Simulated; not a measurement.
**hypothetical CaGd2: parallel and opposed starts**

Wanted: the moments of hypothetical CaGd2 and the energy of each order that was tried.

Main program and level: unnamed code; PBE with U = 6 eV on Gd f; plane-wave spin-polarised DFT, collinear, default PAW files, relaxation of atoms and cell.

## Step 1: Starting point

Symmetry: I4/mmm, No. 139, tetragonal system. Conventional cell: a = 3.774 Å, b = 3.774 Å, c = 13.977 Å, α = 90.00°, β = 90.00°, γ = 90.00°. Gd has 4 Ca at 3.49 Å and 8 Gd at 3.66 to 3.77 Å nearest. Nearest to Ca lie 8 Gd at 3.49 Å and 4 Ca at 3.77 Å. invented: Er2Mg (I4/mmm) with Gd for Er, Ca for Mg. Farther neighbours are not listed.

## Step 2: Coarse relaxation

Lattice and positions are set free, within the symmetry that the program keeps.

input.yaml reads:

```yaml
crystal:
  lattice:
    - [-1.886786, 1.886786, 6.988559]
    - [1.886786, -1.886786, 6.988559]
    - [1.886786, 1.886786, -6.988559]
  atoms:
    - { symbol: Gd, position: [0.66060321, 0.66060321, 0.0], spin: 7.0 }
    - { symbol: Gd, position: [0.33939679, 0.33939679, 0.0], spin: 7.0 }
    - { symbol: Ca, position: [0.0, 0.0, 0.0] }
magnetization:
  spin_polarized: true
kpoints:
  mp_grid: { grid: [10, 10, 10] }
hamiltonian:
  xc: pbe
  hubbard: { sites: [{ species: Gd, l: f, u_eff: 6.0 }] }
scf:
  occupations: { method: fermi_dirac, width: 0.1 }
  lower_state_search: "off"
relax:
  adjacent_minimum: "off"
  f_tol: 0.05
  max_steps: 40
  cell: { stress_tol: 0.5 }
```

On the command line:

```sh
$ dft run input.yaml --threads 2 --pin off --max-ram 5120MiB --backend cpu --events-out ev --progress --plain --runs-dir out
```

Numbers of over 12 decimals in the logs are rounded to 6 here.

Log:

```text
basis.fft_grid_basis auto: the FFT boxes are laid along the combinations [[1, 0, 1], [0, 1, 1], [0, 0, 1]] of the cell's own vectors, 3.774, 3.774 and 7.481 Å long. The dense box has 27×27×54 points. Along the cell's own vectors, as sized, it would have 54×54×54, 4.00 times as many. Of the 16 symmetry operations that the crystal satisfies within crystal.symmetry.tolerance (time reversal apart; of a slab, those that k [...]
Gd: projections on atomic orbitals take those of the free atom [Kr 4d10] 4f7 5s2 5p6 5d1 6s2, of charge +0.00 (hamiltonian.pseudopotentials.projection_atoms); the dataset's partial waves leave at most 2.5e-4 of an orbital's norm unspanned inside its sphere
Ca: projections on atomic orbitals take those of the free atom [Ne] 3s2 3p6 4s2, of charge +0.00 (hamiltonian.pseudopotentials.projection_atoms); the dataset's partial waves leave at most 2.9e-7 of an orbital's norm unspanned inside its sphere
Engine: dft, aarch64-unknown-linux-gnu
Pseudopotentials: kind: paw
Pseudopotential: Gd, paw, valence charge 18, recommended cutoff 420 eV (normal), Gd.paw
Pseudopotential: Ca, paw, valence charge 10, recommended cutoff 420 eV (normal), Ca.paw
Functional definition: PBE
  parameter kappa = 0.804
  parameter beta = 0.066725
  exchange = pbe_x(kappa = kappa, mu = beta*pi^2/3)
  correlation = pbe_c(beta = beta)
Crystal: 3 atoms, lattice volume = 99.516 Å³
Basis set: ecut = 420 eV, 1955 PW (Γ), FFT grids on a1+a3, a2+a3, a3, exchange–correlation on 54×54×108 points (8 copies of the dense FFT grid, shifted against one another)
Bands: 36, of which v1, the nominal top of the filled ones, is band 23 counted from 1 (22 counted from 0)
Symmetry: 16 space group operations
Space group: I4/mmm (ITA 139), of the structure as read, at distance tolerance 4.6e-5 Å
Magnetic group: BNS 139.531 (UNI 1191), of the structure as read, at distance tolerance 4.6e-5 Å
k-points: 102 of 1000
Non-local potential: Gd, projectors of the file, l = 0: 3, l = 1: 2, l = 2: 2, l = 3: 3
Non-local potential: Ca, projectors of the file, l = 0: 3, l = 1: 2, l = 2: 2
PAW form: soft (Blöchl's): semilocal exchange-correlation on the pseudo side does not see the compensation charge
PAW one-centre angular grid: Gd, 590 points (default); XC on 64 Gauss nodes
PAW one-centre angular grid: Ca, 110 points (default); XC on 64 Gauss nodes
Initial density: superposition of atomic densities (chi_scale 0.1, normalization cell)
Starting moments: Σ|m| = 14 μB on 2 of 3 sites
Initial wavefunctions: pseudopotential atomic-orbital guess
Functional: x = pbe(κ = 0.804, μ = 0.219515), c = pbe(β = 0.066725)
SCF iter   1: F=—  HF=-20475.836497 eV  |F-HF|=—  |Δ(HF+E_count)|=         —  Δρ=2.45e-1 (↑1.95e-1 ↓2.45e-1)  dr2=3.19e0  dr2_m=4.40e1  M=16.508 μB ∫|m|=16.508 μB  β_m=1.00  ethr=3.10e-3  ⟨swp⟩=8.2  Hψ=35460  notcnv=0
preconditioner: auto → Kerker (q_TF=auto, 2.399 Å⁻¹)  [metal: Δε(μ)=0.003 eV  Ē_g=14.394 eV  σ=0.100 eV  W_gap=0.01  n_scr=24 (ndim 8)  ℏωp=23.5 eV  f_vac=0.000  D(μ)=4.53/eV (n_scr^D=42)]
spin=Collinear: Kerker preconditioning applied to the charge; magnetization (m = ρ↑ − ρ↓) channel mixes plain (no charge-response kernel on spin).
SCF iter   2: F=—  HF=-20467.188654 eV  |F-HF|=—  |Δ(HF+E_count)|=    8.65e0  Δρ=3.37e-2 (↑8.42e-3 ↓3.37e-2)  dr2=1.35e0  dr2_m=2.87e-1  M=16.182 μB ∫|m|=16.182 μB  β_m=0.30  ethr=3.10e-3  ⟨swp⟩=2.7  Hψ=17931  notcnv=0  defer=132
SCF iter   3: F=—  HF=-20474.670984 eV  |F-HF|=—  |Δ(HF+E_count)|=    7.48e0  Δρ=1.67e-2 (↑1.65e-2 ↓1.67e-2)  dr2=6.13e-2  dr2_m=2.40e-1  M=16.098 μB ∫|m|=16.098 μB  β_m=0.30  ethr=2.93e-3  ⟨swp⟩=3.4  Hψ=17233  notcnv=0  defer=128
[...]
relax step   2: F+E_penalty+E_count = -20480.91472670 eV  Δ(F+E_penalty+E_count) = -2.358e-1 eV  max|allowed force component| = 7.431e-2 eV/Å  Δτ_max = 0.1950 Å  P = +0.789 GPa  Ω = 104.815 Å³  energy of the carried Pulay correction = -8.631e-4 eV  (9 SCF iters, dr2 threshold 3.00e-7 eV, accepted)
[...]
relax step   4: F+E_penalty+E_count = -20480.96060912 eV  Δ(F+E_penalty+E_count) = -1.994e-2 eV  max|allowed force component| = 6.739e-2 eV/Å  Δτ_max = 0.0041 Å  P = -0.502 GPa  Ω = 109.947 Å³  energy of the carried Pulay correction = -1.657e-3 eV  (7 SCF iters, dr2 threshold 3.00e-7 eV, accepted)
[...]
relax step   6: F+E_penalty+E_count = -20480.97940524 eV  Δ(F+E_penalty+E_count) = -5.628e-3 eV  max|allowed force component| = 2.257e-3 eV/Å  Δτ_max = 0.0141 Å  P = +0.047 GPa  Ω = 107.267 Å³  energy of the carried Pulay correction = -1.248e-3 eV  (7 SCF iters, dr2 threshold 3.00e-7 eV, accepted)
[...]
relax step   7: F+E_penalty+E_count = -20480.98864775 eV  Δ(F+E_penalty+E_count) = -9.243e-3 eV  max|allowed force component| = 2.466e-3 eV/Å  Δτ_max = 0.0000 Å  P = +0.205 GPa  Ω = 107.267 Å³  stress off target by 4.96e-1 GPa  SCF on the basis re-selected at this cell (its energy is not comparable with the rows above)  (6 SCF iters)
basis re-selected at this cell: Δ(F+E_penalty+E_count) = -9.243e-3 eV, ΔP = +0.157 GPa vs the last step (what re-selecting the basis moved, of the pressure what is left beyond the Pulay correction that the steps carried, after the strain that the cell walked since its last selection, with what the two solves' SCF thresholds leave and, on support functions, any second-order correction that the steps lacked; it is no measure of the basis error at this ecutwfc). The dense FFT grid was sized anew with the basis: this SCF ran on 25×25×60 points, the steps before it on 27×27×54, so part of this shift can come from that change (see relax.cell in the input reference). [rest of the remark cut]
SCF converged after 6 iterations
Magnetization: 15.2922 μB (30.6461 up, 15.3539 down)
Absolute magnetization: 15.3132 μB (∫|ρ↑−ρ↓|, with the PAW one-centre terms)
Spin contamination: 0.0585 ħ² per cell (⟨S²⟩ above its minimum at these occupations)
Per-site moments (μB) at R_I (Å): [(7.368351, 1.443603), (7.368351, 1.443603), (0.00683833, 1.523164)]
Free energy (F): -20480.988648 eV
Harris-Foulkes:  -20480.988648 eV  (|F-HF|=1.24e-10)
Internal energy: -20480.852532 eV  (E = F + TS)
E sigma→0 (E₀):  -20480.920590 eV
Entropy (-TS):   -0.136116 eV (-45.372 meV/atom)
Fermi energy:    9.594784 eV
--- Per-component energies (eV) ---
  E_band       = -344.938535
  E_kinetic    = 1083.809640
  E_local      = -5764.417079  (includes V_loc(G=0)·N_el)
  E_nonlocal   = 634.719223
  E_hartree    = 2343.025549
  E_xc         = -603.165970
  E_vxc        = -676.097825  (∫ρ·V_xc dr)
  E_hubbard    = 0.044664  (on-site DFT+U / exact-exchange correction)
  E_vhub       = -41.922372  (the Hubbard potential's part of the band-sum identity)
  E_paw        = -13753.143314  (= ΣΔE_a)
  E_vpaw       = -267.079919  (= ΣTr[D̂ρ^β])
  E_aug_tail   = -0.000006  (compensation charges beyond the density's cutoff)
  E_ewald      = -4421.725239
  E_smearing   = -0.136116  (= −TS)
  E_closure    = 0.000000  (closes the sum)
  Σ components = -20480.988648   (vs F -20480.988648, Δ=0.00e0)
--- Forces (eV/Å), atoms counted from 1 ---
  atom   1  Gd    -0.00000000    -0.00000000     0.00246569
  atom   2  Gd    -0.00000000     0.00000000    -0.00246569
  atom   3  Ca     0.00000000     0.00000000     0.00000000
  max |Σ_I F_I| component: 3.47e-18 eV/Å
--- Stress (GPa, compression-positive) ---
        0.059029       0.000000      -0.000000
        0.000000       0.059029      -0.000000
       -0.000000       0.000000       0.495523
  P = ⅓ Tr σ = 0.2045 GPa (2.045 kbar)
Occupation matrices written to <dir>
--- Relaxed structure (6 steps of the walk, 6 accepted, 1 SCFs on fresh bases) ---
  F+E_penalty+E_count = -20480.98864775 eV   max|allowed force component| = 2.466e-3 eV/Å   (the final SCF, on the basis selected at the relaxed cell)
  cell:  # Å, volume = 107.2669 Å³
    - [-1.846259, 1.846259, 7.867201]
    - [1.846259, -1.846259, 7.867201]
    - [1.846259, 1.846259, -7.867201]
  atoms:
    - { symbol: Gd, position: [0.675950, 0.675950, 0] }
    - { symbol: Gd, position: [0.324050, 0.324050, 0] }
    - { symbol: Ca, position: [-8.480964210582026e-19, -8.480964210582021e-19, 0] }
```

Run time: 2.6 min. Hardware: 2 threads of Arm Neoverse V2, shared host; peak memory 1 GiB.

Relaxation path:

| step | energy less that of the first step (eV) | largest force component (eV/Å) | pressure (GPa) | volume (Å³) |
| --- | --- | --- | --- | --- |
| 1 | 0.0000 | 0.8495 | 2.24 | 99.52 |
| 2 | -0.2358 | 0.0743 | 0.79 | 104.81 |
| 3 | -0.2617 | 0.0661 | 0.08 | 107.75 |
| 4 | -0.2817 | 0.0674 | -0.50 | 109.95 |
| 5 | -0.2949 | 0.0520 | -0.58 | 109.87 |
| 6 | -0.3005 | 0.0023 | 0.05 | 107.27 |
| 7* | -0.3097 | 0.0025 | 0.20 | 107.27 |

Relaxation steps marked * repeat the geometry before them on a plane-wave basis chosen anew for their cell, so energy and pressure can jump there.

Forces are held to the 16 operations that the run works with; a distortion that breaks them can't arise in this run.

| cell as run | before | after | change |
| --- | --- | --- | --- |
| a (Å) | 7.481 | 8.289 | +10.8 % |
| b (Å) | 7.481 | 8.289 | +10.8 % |
| c (Å) | 7.481 | 8.289 | +10.8 % |
| α (°) | 150.78 | 154.26 | +2.3 % |
| β (°) | 150.78 | 154.26 | +2.3 % |
| γ (°) | 41.79 | 36.72 | -12.1 % |
| volume (Å³/atom) | 33.17 | 35.76 | +7.8 % |

The atoms that moved most (Å, as changes of fractional coordinates times the final cell):

| atom | dx | dy | dz | length |
| --- | --- | --- | --- | --- |
| Gd2 | 0.000 | 0.000 | -0.241 | 0.241 |
| Gd1 | 0.000 | 0.000 | 0.241 | 0.241 |

Final coordinates:

```
Gd Ca
1.0
    -1.84626    1.84626    7.86720
     1.84626   -1.84626    7.86720
     1.84626    1.84626   -7.86720
Gd Ca
2 1
Direct
  0.67595 0.67595 0.00000
  0.32405 0.32405 0.00000
  0.00000 0.00000 0.00000
```

The relaxation ends with a largest force component of 0.0025 eV/Å and a pressure of 0.20 GPa.

## Step 3: Relaxing the structure

This relaxation starts from the cell in which the run before ended, with a plane-wave basis chosen for that cell.

input.yaml, the sections that differ from step 2:

```yaml
crystal:
  lattice:
    - [-1.84625938, 1.84625938, 7.86720054]
    - [1.84625938, -1.84625938, 7.86720054]
    - [1.84625938, 1.84625938, -7.86720054]
  atoms:
    - { symbol: Gd, position: [0.67594979, 0.67594979, 0.0], spin: 7.0 }
    - { symbol: Gd, position: [0.32405021, 0.32405021, 0.0], spin: 7.0 }
    - { symbol: Ca, position: [0.0, 0.0, 0.0] }
kpoints:
  mp_grid: { grid: [14, 14, 14] }
relax:
  adjacent_minimum: "off"
  f_tol: 0.01
  max_steps: 60
  cell: {}
# magnetization, hamiltonian, scf: as in step 2
```

Log:

```text
[...]
Crystal: 3 atoms, lattice volume = 107.267 Å³
Basis set: ecut = 420 eV, 2119 PW (Γ), FFT grids on a1+a3, a2+a3, a3, exchange–correlation on 50×50×120 points (8 copies of the dense FFT grid, shifted against one another)
Bands: 36, of which v1, the nominal top of the filled ones, is band 23 counted from 1 (22 counted from 0)
Symmetry: 16 space group operations
[...]
k-points: 244 of 2744
[...]
Starting moments: Σ|m| = 14 μB on 2 of 3 sites
[...]
SCF iter   1: F=—  HF=-20476.002198 eV  |F-HF|=—  |Δ(HF+E_count)|=         —  Δρ=2.36e-1 (↑1.88e-1 ↓2.36e-1)  dr2=2.73e0  dr2_m=4.41e1  M=16.383 μB ∫|m|=16.383 μB  β_m=1.00  ethr=3.10e-3  ⟨swp⟩=8.3  Hψ=83481  notcnv=0
[...]
SCF iter  12: F=—  HF=-20480.976408 eV  |F-HF|=—  |Δ(HF+E_count)|=   1.10e-2  Δρ=7.23e-4 (↑7.23e-4 ↓6.50e-4)  dr2=7.41e-5  dr2_m=4.56e-4  M=15.412 μB ∫|m|=15.423 μB  β_m=0.30  ethr=4.58e-8  ⟨swp⟩=2.4  Hψ=30568  notcnv=0  defer=38
[...]
spin-set hold released at iteration 12 (site moments contracting): the magnetisation degrees of freedom join the quasi-Newton model from the next iteration; the mixer history was flushed
SCF iter  13: F=—  HF=-20480.981925 eV  |F-HF|=—  |Δ(HF+E_count)|=   5.52e-3  Δρ=5.59e-4 (↑5.59e-4 ↓5.19e-4)  dr2=7.90e-5  dr2_m=2.82e-4  M=15.395 μB ∫|m|=15.407 μB  β_m=0.64  ethr=4.58e-8  ⟨swp⟩=2.0  Hψ=30331  notcnv=0  defer=40
[...]
SCF iter  18: F=-20480.988346 eV  HF=-20480.988346 eV  |F-HF|=5.13e-8  |Δ(HF+E_count)|=   1.15e-7  Δρ=7.21e-6 (↑6.05e-6 ↓7.21e-6)  dr2=9.27e-8  dr2_m=3.69e-8  M=15.285 μB ∫|m|=15.306 μB  ethr=2.17e-10  ⟨swp⟩=3.2  Hψ=69486  notcnv=0
SCF 1 converged in 18 iterations: F = -20480.988346 eV  dr2 = 9.27e-8
[...]
relax step   1: F+E_penalty+E_count = -20480.98834570 eV  Δ(F+E_penalty+E_count) = +0.000e0 eV  max|allowed force component| = 2.714e-3 eV/Å  Δτ_max = 0.0000 Å  P = +0.200 GPa  Ω = 107.267 Å³  (18 SCF iters, dr2 threshold 1.00e-7 eV, accepted)
[...]
relax step   2: F+E_penalty+E_count = -20480.98994979 eV  Δ(F+E_penalty+E_count) = -1.604e-3 eV  max|allowed force component| = 1.001e-2 eV/Å  Δτ_max = 0.0001 Å  P = +0.058 GPa  Ω = 107.838 Å³  energy of the carried Pulay correction = -8.759e-5 eV  (6 SCF iters, dr2 threshold 3.00e-7 eV, accepted)
[...]
relax step   4: F+E_penalty+E_count = -20480.99018629 eV  Δ(F+E_penalty+E_count) = +1.335e-3 eV  max|allowed force component| = 8.241e-2 eV/Å  Δτ_max = 0.0201 Å  P = -0.094 GPa  Ω = 108.397 Å³  energy of the carried Pulay correction = -1.726e-4 eV  (8 SCF iters, dr2 threshold 3.92e-8 eV, rejected (line search))
[...]
relax step   6: F+E_penalty+E_count = -20480.99199525 eV  Δ(F+E_penalty+E_count) = -2.105e-4 eV  max|allowed force component| = 8.866e-4 eV/Å  Δτ_max = 0.0000 Å  P = +0.008 GPa  Ω = 108.190 Å³  stress off target by 2.27e-2 GPa  SCF on the basis re-selected at this cell (its energy is not comparable with the rows above)  (6 SCF iters)
[...]
SCF converged after 6 iterations
Magnetization: 15.3760 μB (30.6880 up, 15.3120 down)
Absolute magnetization: 15.3918 μB (∫|ρ↑−ρ↓|, with the PAW one-centre terms)
[...]
Per-site moments (μB) at R_I (Å): [(7.389884, 1.451249), (7.389884, 1.451249), (0.014119, 1.512293)]
Free energy (F): -20480.991995 eV
[...]
Internal energy: -20480.852647 eV  (E = F + TS)
E sigma→0 (E₀):  -20480.922321 eV
Entropy (-TS):   -0.139348 eV (-46.449 meV/atom)
Fermi energy:    9.492429 eV
[...]
--- Forces (eV/Å), atoms counted from 1 ---
  atom   1  Gd    -0.00000000     0.00000000    -0.00088661
  atom   2  Gd    -0.00000000     0.00000000     0.00088661
  atom   3  Ca     0.00000000     0.00000000     0.00000000
  max |Σ_I F_I| component: 3.47e-18 eV/Å
--- Stress (GPa, compression-positive) ---
        0.000392       0.000000       0.000000
        0.000000       0.000392       0.000000
       -0.000000       0.000000       0.022710
  P = ⅓ Tr σ = 0.0078 GPa (0.078 kbar)
Occupation matrices written to <dir>
--- Relaxed structure (5 steps of the walk, 4 accepted, 1 SCFs on fresh bases) ---
[...]
cell:  # Å, volume = 108.1903 Å³
    - [-1.833083, 1.833083, 8.049413]
    - [1.833083, -1.833083, 8.049413]
    - [1.833083, 1.833083, -8.049413]
  atoms:
    - { symbol: Gd, position: [0.676129, 0.676129, 0] }
    - { symbol: Gd, position: [0.323871, 0.323871, 0] }
    - { symbol: Ca, position: [0, 0, 0] }
```

Run time: 5.5 min. Hardware: 2 threads; peak memory 1.9 GiB; 10 min of CPU time.

The steps of the relaxation:

| step | energy less that of the first step (eV) | largest force component (eV/Å) | pressure (GPa) | volume (Å³) |
| --- | --- | --- | --- | --- |
| 1 | 0.0000 | 0.0027 | 0.20 | 107.27 |
| 2 | -0.0016 | 0.0100 | 0.06 | 107.84 |
| 3 | -0.0032 | 0.0250 | -0.05 | 108.45 |
| 4 | -0.0018 | 0.0824 | -0.09 | 108.40 |
| 5 | -0.0034 | 0.0009 | 0.00 | 108.19 |
| 6* | -0.0036 | 0.0009 | 0.01 | 108.19 |

Relaxation steps marked * repeat the geometry before them on a plane-wave basis chosen anew for their cell, so energy and pressure can jump there. Relaxation step 4 was tried and not accepted.

The run keeps the 16 symmetry operations that it works with, so distortions that break them were not tested.

| conventional cell, symmetrised | before | after | change |
| --- | --- | --- | --- |
| a (Å) | 3.693 | 3.666 | -0.7 % |
| b (Å) | 3.693 | 3.666 | -0.7 % |
| c (Å) | 15.734 | 16.099 | +2.3 % |
| volume (Å³/atom) | 35.76 | 36.06 | +0.9 % |

The relaxed structure:

```xyz
3
Lattice="-1.8331 1.8331 8.0494 1.8331 -1.8331 8.0494 1.8331 1.8331 -8.0494" Properties=species:S:1:pos:R:3 pbc="T T T"
Gd    0.0000    0.0000   10.8849
Gd    0.0000    0.0000    5.2140
Ca    0.0000    0.0000    0.0000
```

The relaxation ends with a largest force component of 8.9e-4 eV/Å and a pressure of 0.01 GPa.

## Step 4: Start 1: ferro ++

The first start has every moment pointing the same way.

input.yaml, the sections that differ from step 3:

```yaml
crystal:
  lattice:
    - [-1.83308255, 1.83308255, 8.04941334]
    - [1.83308255, -1.83308255, 8.04941334]
    - [1.83308255, 1.83308255, -8.04941334]
  atoms:
    - { symbol: Gd, position: [0.67612852, 0.67612852, 0.0], spin: 7.0 }
    - { symbol: Gd, position: [0.32387148, 0.32387148, 0.0], spin: 7.0 }
    - { symbol: Ca, position: [0.0, 0.0, 0.0] }
checkpoint:
  write: ground.run
  compress: false
  write_wavefunctions: false
  write_every: 100000
# magnetization, kpoints, hamiltonian, scf: as in step 3
# relax: removed
```

Log:

```text
[...]
Crystal: 3 atoms, lattice volume = 108.190 Å³
Basis set: ecut = 420 eV, 2143 PW (Γ), FFT grids on a1+a3, a2+a3, a3
Bands: 36, of which v1, the nominal top of the filled ones, is band 23 counted from 1 (22 counted from 0)
Symmetry: 16 space group operations
[...]
k-points: 244 of 2744
[...]
Starting moments: Σ|m| = 14 μB on 2 of 3 sites
[...]
SCF iter   1: F=—  HF=-20476.019764 eV  |F-HF|=—  |Δ(HF+E_count)|=         —  Δρ=2.35e-1 (↑1.87e-1 ↓2.35e-1)  dr2=2.79e0  dr2_m=4.41e1  M=16.416 μB ∫|m|=16.416 μB  β_m=1.00  ethr=3.10e-3  ⟨swp⟩=8.4  Hψ=84295  notcnv=0
[...]
SCF iter  19: F=-20480.991998 eV  HF=-20480.991998 eV  |F-HF|=4.19e-8  |Δ(HF+E_count)|=   1.44e-6  Δρ=4.32e-6 (↑3.25e-6 ↓4.32e-6)  dr2=2.74e-8  dr2_m=1.25e-8  M=15.377 μB ∫|m|=15.392 μB  ethr=2.17e-10  ⟨swp⟩=3.9  Hψ=42885  notcnv=0
SCF 1 converged in 19 iterations: F = -20480.991998 eV  dr2 = 2.74e-8
[...]
SCF converged after 19 iterations
Magnetization: 15.3767 μB (30.6883 up, 15.3117 down)
Absolute magnetization: 15.3924 μB (∫|ρ↑−ρ↓|, with the PAW one-centre terms)
[...]
Per-site moments (μB) at R_I (Å): [(7.389944, 1.451249), (7.389944, 1.451249), (0.014324, 1.51229310375)]
Free energy (F): -20480.991998 eV
[...]
Internal energy: -20480.852643 eV  (E = F + TS)
E sigma→0 (E₀):  -20480.922321 eV
Entropy (-TS):   -0.139355 eV (-46.452 meV/atom)
Fermi energy:    9.492411 eV
[...]
Occupation matrices written to <dir>
```

Elapsed: 84 s, on 2 threads; peak memory 1.6 GiB.

In the SCF lines HF is the Harris–Foulkes energy and dr2 the Hartree energy of the density residual, in eV; the loop may stop once dr2 is under the threshold and the program's other checks hold. Hψ counts applications of the Hamiltonian.

Site moment by atom:

| atom | site moment (μB) |
| --- | --- |
| Gd1 | 7.39 |
| Gd2 | 7.39 |
| Ca3 | 0.01 |

The run ends ferromagnetic, with moments up to 7.39 μB.

(Continued in part 2 of 2.)

[Logs and program files are shortened in this print: banners, set-up blocks, solver, clock and traceback lines can be left out without a mark of their own.]

[Logs are printed without paths, hosts, clocks, repeated set-up lines and the standing remarks that a program may print on its own settings, such as how far it seeks lower states.]

[Hosts, paths, dates, database ids (printed as entryN), source tags and the programs' standing remarks are cut or masked in the printed files.]

[Where a cell is said to come from a database of computed structures, the database is the Materials Project.]
